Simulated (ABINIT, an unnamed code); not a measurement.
# Quasiparticle gap of Ca2Si (Fm-3m) in ABINIT, part 2 of 2

Aim: the G0W0 gap of Ca2Si (Fm-3m) on LDA, step by step.

ABINIT 10.8.3.22 (patched build); LDA and many-body steps on it, plane waves. Known limits of the many-body steps: not at the basis limit; mesh may overstate the screening; coarse k mesh.

So far. Step 2 (Ground state): The gap is direct, at (0.500, 0.500, 0.000). Step 3 (Empty states on the mesh, 2×2×2 mesh, 177 bands): On this mesh the gap is 0.509 eV.

## Step 4: Screening, 2×2×2 mesh, 161 bands, screening to 176.9 eV

The RPA dielectric matrix is built and inverted for each q.

This step: RPA screening on LDA, plane waves, norm-conserving pseudopotentials.

run.abi reads:

```
acell 3*1.0 Angstrom
rprim 
  -0.000000000000 3.585232820000 3.585232820000
  3.585232820000 -0.000000000000 3.585232820000
  3.585232820000 3.585232820000 -0.000000000000
ntypat 2
znucl 20 14
natom 3
typat 1 1 2
xred 
  0.750000000000 0.750000000000 0.750000000000
  0.250000000000 0.250000000000 0.250000000000
  0.000000000000 0.000000000000 0.000000000000
pp_dirpath "pseudos"
pseudos "Ca.upf, Si.upf"
ecut 30
ngkpt 2 2 2
nshiftk 1
shiftk 0 0 0
kptopt 1
chksymbreak 0
istwfk *1
occopt 1
irdwfk 1
optdriver 3
nband 161
ecuteps 6.5
inclvkb 2
awtr 1
symchi 1
indata_prefix "in"
outdata_prefix "out"
tmpdata_prefix "tmp"
```

The run is started by

```sh
> abinit run.abi > log
```

Numbers of over 12 decimals in the logs are rounded to 6 here.

The program printed:

```text
.Version 10.8.3.22 of ABINIT. v10.8.2 released Aug 2026.

 Symmetries : space group Fm -3 m (#225); Bravais cF (face-center cubic)
[... echo of the input left out ...]
== DATASET  1 ==================================================================
-   mpi_nproc: 1, omp_nthreads: -1 (-1 if OMP is not activated)

--- !DatasetInfo
iteration_state: {dtset: 1, }
dimensions: {natom: 3, nkpt: 3, mband: 161, nsppol: 1, nspinor: 1, nspden: 1, mpw: 4910, }
cutoff_energies: {ecut:  30.0, pawecutdg:  -1.0, }
electrons: {nelect:   2.40000000E+01, charge:   0.00000000E+00, occopt:   1.00000000E+00, tsmear:   1.00000000E-02, }

 SCREENING: Calculation of the susceptibility and dielectric matrices

 Based on a program developped by R.W. Godby, V. Olevano, G. Onida, and L. Reining.
 Incorporated in ABINIT by V. Olevano, G.-M. Rignanese, and M. Torrent.
.Using double precision arithmetic ; gwpc =  8

[... cell and pseudopotentials left out ...]
--------------------------------------------------------------------------------

 ==== K-mesh for the wavefunctions ====
 Number of points in the irreducible wedge :     3
[... list of points left out ...]
 Together with 48 symmetry operations and time-reversal symmetry
 yields     8 points in the full Brillouin Zone.

 ==== Q-mesh for the screening function ====
 Number of points in the irreducible wedge :     3
[... list of points left out ...]
 Together with 48 symmetry operations and time-reversal symmetry
 yields     8 points in the full Brillouin Zone.

 setmesh: FFT mesh size selected  =    36x   36x   36
          total number of points  =        46656

 vcoul_init : cutoff-mode = AUXILIARY_FUNCTION
 q-points for optical limit:   1
     1)      0.000010    0.000020    0.000030

- screening: taking advantage of time-reversal symmetry
- Maximum band index for partially occupied states nbvw = 12
- Remaining bands to be divided among processors   nbcw = 149
- Number of bands treated by each node ~149

 Number of electrons calculated from density =   24.0000; Expected =   24.0000
 average of density, n =  0.038586
 r_s =    1.8358
 omega_plasma =   18.9484 [eV]

 calculating chi0 at frequencies [eV] :
  1    0.000000E+00    0.000000E+00
  2    0.000000E+00    1.894837E+01

--------------------------------------------------------------------------------
  q-point number  1        q = ( 0.000000, 0.000000, 0.000000) [r.l.u.]
--------------------------------------------------------------------------------
[... chi0 elements left out ...]
 For q-point:  0.000010 0.000020 0.000030
  dielectric constant =  68.3800
  dielectric constant without local fields =  90.4140

  Average fulfillment of the sum rule on Im[epsilon] for q-point    1 :     72.24  [%]
[... wings left out ...]
  q-point number  2        q = ( 0.500000, 0.000000, 0.000000) [r.l.u.]
--------------------------------------------------------------------------------
[... chi0 elements left out ...]
  Average fulfillment of the sum rule on Im[epsilon] for q-point    2 :     75.26  [%]

 [... 1 further q-points ...]
```

This step gave:

- ε∞ with local fields, on this mesh, along the program's q direction: 68.38
- the same without local fields: 90.41
- plasma frequency: 18.95 eV
- plane waves in the screening matrix: 531

Local fields lower ε∞ by 24 %. On a Γ-centred mesh this coarse the value itself is usually too large, while a short band sum pulls it down.

## Step 5: Self-energy, 2×2×2 mesh, 161 bands, screening to 176.9 eV

The self-energy is evaluated for the states that the input lists, and the levels follow from it, in one-shot runs by the linearised quasiparticle equation.

This step: G0W0 on LDA, plane waves, norm-conserving pseudopotentials.

Changes to run.abi since step 4:

```diff
@@ -24,8 +24,17 @@
 irdwfk 1
-optdriver 3
+optdriver 4
 nband 161
+gwcalctyp 0
+ecutsigx 30
+symsigma 1
+nkptgw 2
+kptgw 
+  0.5000000000 0.5000000000 0.0000000000
+  0.0000000000 0.0000000000 0.0000000000
+bdgw 
+  11 14
+  10 15
 ecuteps 6.5
-inclvkb 2
-awtr 1
-symchi 1
+irdscr 1
+ppmodel 1
 indata_prefix "in"
```

The run is started by

```sh
> abinit run.abi > log
```

The program printed:

```text
.Version 10.8.3.22 of ABINIT. v10.8.2 released Aug 2026.

 Symmetries : space group Fm -3 m (#225); Bravais cF (face-center cubic)
[... echo of the input left out ...]
== DATASET  1 ==================================================================
-   mpi_nproc: 1, omp_nthreads: -1 (-1 if OMP is not activated)

--- !DatasetInfo
iteration_state: {dtset: 1, }
dimensions: {natom: 3, nkpt: 3, mband: 161, nsppol: 1, nspinor: 1, nspden: 1, mpw: 4910, }
cutoff_energies: {ecut:  30.0, pawecutdg:  -1.0, }
electrons: {nelect:   2.40000000E+01, charge:   0.00000000E+00, occopt:   1.00000000E+00, tsmear:   1.00000000E-02, }

 SIGMA: Calculation of the GW corrections

 Based on a program developped by R.W. Godby, V. Olevano, G. Onida, and L. Reining.
 Incorporated in ABINIT by V. Olevano, G.-M. Rignanese, and M. Torrent.
.Using double precision arithmetic ; gwpc =  8

[... cell and pseudopotentials left out ...]
--------------------------------------------------------------------------------

 ==== K-mesh for the wavefunctions ====
 Number of points in the irreducible wedge :     3
[... list of points left out ...]
 Together with 48 symmetry operations and time-reversal symmetry
 yields     8 points in the full Brillouin Zone.

 ==== Q-mesh for screening function ====
 Number of points in the irreducible wedge :     3
[... list of points left out ...]
 Together with 48 symmetry operations and time-reversal symmetry
 yields     8 points in the full Brillouin Zone.

 vcoul_init : cutoff-mode = AUXILIARY_FUNCTION
 q-points for optical limit:   1
     1)      0.000010    0.000020    0.000030
 setmesh: FFT mesh size selected  =    48x   48x   48
          total number of points  =       110592

 Number of electrons calculated from density =   24.0000; Expected =   24.0000
 average of density, n =  0.038586
 r_s =    1.8358
 omega_plasma =   18.9484 [eV]

 === KS Band Gaps ===
  >>>> For spin  1
   Minimum direct gap =   0.5088 [eV], located at k-point      :   0.5000  0.5000  0.0000
   Fundamental gap    =   0.5088 [eV], Top of valence bands at :   0.5000  0.5000  0.0000
                                       Bottom of conduction at :   0.5000  0.5000  0.0000
 SIGMA fundamental parameters:
 PLASMON POLE MODEL  1
 number of plane-waves for SigmaX                 4909
 number of plane-waves for SigmaC and W            531
 number of plane-waves for wavefunctions          4909
 number of bands                                   161
 number of independent spin polarizations            1
 number of spinorial components                      1
 number of k-points in IBZ                           3
 number of q-points in IBZ                           3
 number of symmetry operations                      48
 number of k-points in BZ                            8
 number of q-points in BZ                            8
 number of frequencies for dSigma/dE                 9
 frequency step for dSigma/dE [eV]                0.25
 number of omega for Sigma on real axis              0
 max omega for Sigma on real axis  [eV]           0.00
 zcut for avoiding poles [eV]                     0.10

 EPSILON^-1 parameters (SCR file):
 dimension of the eps^-1 matrix on file            531
 dimension of the eps^-1 matrix used               531
 number of plane-waves for wavefunctions          4909
 number of bands                                   161
 number of q-points in IBZ                           3
 number of frequencies                               2
 number of real frequencies                          1
 number of imag frequencies                          1

 matrix elements of self-energy operator (all in [eV])

 Perturbative Calculation

--- !SelfEnergy_ee
iteration_state: {dtset: 1, }
kpoint     : [   0.500,    0.500,    0.000, ]
spin       : 1
KS_gap     :    0.509
QP_gap     :    1.175
Delta_QP_KS:    0.667
data: !SigmaeeData |
     Band     E0 <VxcDFT>   SigX SigC(E0)      Z dSigC/dE  Sig(E)    E-E0       E
       11   3.544  -9.945 -11.419   1.094   0.749  -0.336 -10.230  -0.285   3.259
       12   3.544  -9.945 -11.419   1.094   0.749  -0.336 -10.230  -0.285   3.259
       13   4.053  -8.148  -3.922  -3.732   0.772  -0.295  -7.766   0.382   4.435
       14   5.109 -10.552  -5.178  -4.262   0.760  -0.315  -9.706   0.846   5.955

--- !SelfEnergy_ee
iteration_state: {dtset: 1, }
kpoint     : [   0.000,    0.000,    0.000, ]
spin       : 1
KS_gap     :    2.037
QP_gap     :    2.196
Delta_QP_KS:    0.159
data: !SigmaeeData |
     Band     E0 <VxcDFT>   SigX SigC(E0)      Z dSigC/dE  Sig(E)    E-E0       E
       10   3.150 -10.302 -11.207   0.907   0.747  -0.338 -10.300   0.001   3.152
       11   3.150 -10.302 -11.207   0.907   0.747  -0.338 -10.300   0.001   3.152
       12   3.150 -10.302 -11.207   0.907   0.747  -0.338 -10.300   0.001   3.152
       13   5.187  -8.012  -3.754  -4.049   0.767  -0.303  -7.852   0.160   5.347
       14   5.307 -11.657  -5.687  -4.490   0.755  -0.324 -10.540   1.117   6.425
       15   5.307 -11.657  -5.687  -4.490   0.755  -0.324 -10.540   1.117   6.425

== END DATASET(S) ==============================================================
================================================================================

 -outvars: echo values of variables after computation  --------
           etotal      0.0000000000E+00
            nband         161
             nkpt           3
          spgroup         225
 [... the other variables as echoed above ...]

 Calculation completed.
```

Numbers from this step:

```
G0W0 gap on the points computed              : 1.176 eV
starting gap on the mesh                     : 0.5089 eV
k of the valence top                         : 0.5, 0.5, 0
k of the conduction bottom                   : 0.5, 0.5, 0
Z at the valence top                         : 0.749
Z at the conduction bottom                   : 0.772
least direct G0W0 gap on the computed points : 1.176 eV
```

The gap on the mesh goes from 0.51 eV to 1.18 eV, a correction of +0.67 eV.

Limits: finite bands, cutoff and mesh; coarse k mesh. v1 is the top filled band, c1 the lowest empty one. Levels before and after the correction, in eV, zero at the valence-band top of each column:

```csv
,conduction bottom,valence top
Kohn-Sham,0.51,0.00
G0W0,1.18,0.00
```

```csv
,level,energy (eV)
Kohn-Sham,(0.5 0.5 0) v2-v1,0.000
Kohn-Sham,(0.5 0.5 0) c1,0.509
Kohn-Sham,(0.5 0.5 0) c2,1.565
G0W0,(0.5 0.5 0) v2-v1,0.000
G0W0,(0.5 0.5 0) c1,1.176
G0W0,(0.5 0.5 0) c2,2.696
```

## Step 7: Outcome

```
LDA gap              : 0.51 eV, direct
G0W0 gap on the mesh : 1.18 eV
GW settings          : 2×2×2 mesh, 161 bands, screening to 176.9 eV, Godby-Needs plasmon pole
known limits         : not at the basis limit; mesh may overstate the screening; coarse k mesh
```

G0W0 moves the gap on the mesh from 0.51 eV to 1.18 eV (+0.67 eV), with Z of 0.75 and 0.77 at the edges. Local fields lower the RPA ε∞ on this mesh from 90.41 to 68.38; a Γ-centred mesh this coarse tends to raise both, most where the direct gap is narrow, while a short band sum lowers them. Only 2 of the mesh's irreducible points were corrected, so a valley elsewhere could overtake. Bands and cutoff are finite, so the gap is not at the basis limit. The miss can reach some tenths of an eV and take either sign; the mesh is an error of its own. In the G0W0 run levels were corrected at 2 k points alone, so a gap called «on the mesh» is the least over those, and an edge elsewhere would be missed. The 2×2×2 mesh is coarse for this cell, which bears on the long-range parts of exchange and screening. The RPA ε∞ on this mesh reaches over 25; with a narrow direct gap a coarse mesh can overstate it, and the correction is then too small.

[Paths, hosts, dates, memory and timing lines, banners, echoed tables and standing remarks are left out of the program output.]

[Logs are printed without paths, hosts, clocks, repeated set-up lines and the standing remarks that a program may print on its own settings, such as how far it seeks lower states.]

[Runs of the session that timed out or met a known fault of the program may be left out.]

[Hosts, paths, dates, database ids (printed as entryN), source tags and the programs' standing remarks are cut or masked in the printed files.]

[G0W0 gaps are taken among the corrected bands and points alone; a level outside them can change the order at an edge.]

[Where the unnamed code stands beside ABINIT at settings called matched, ABINIT's density can come from a denser mesh and the files from another edition; pairs whose starting gaps differed by over 0.03 eV were left out, so agreement reads better than it is.]
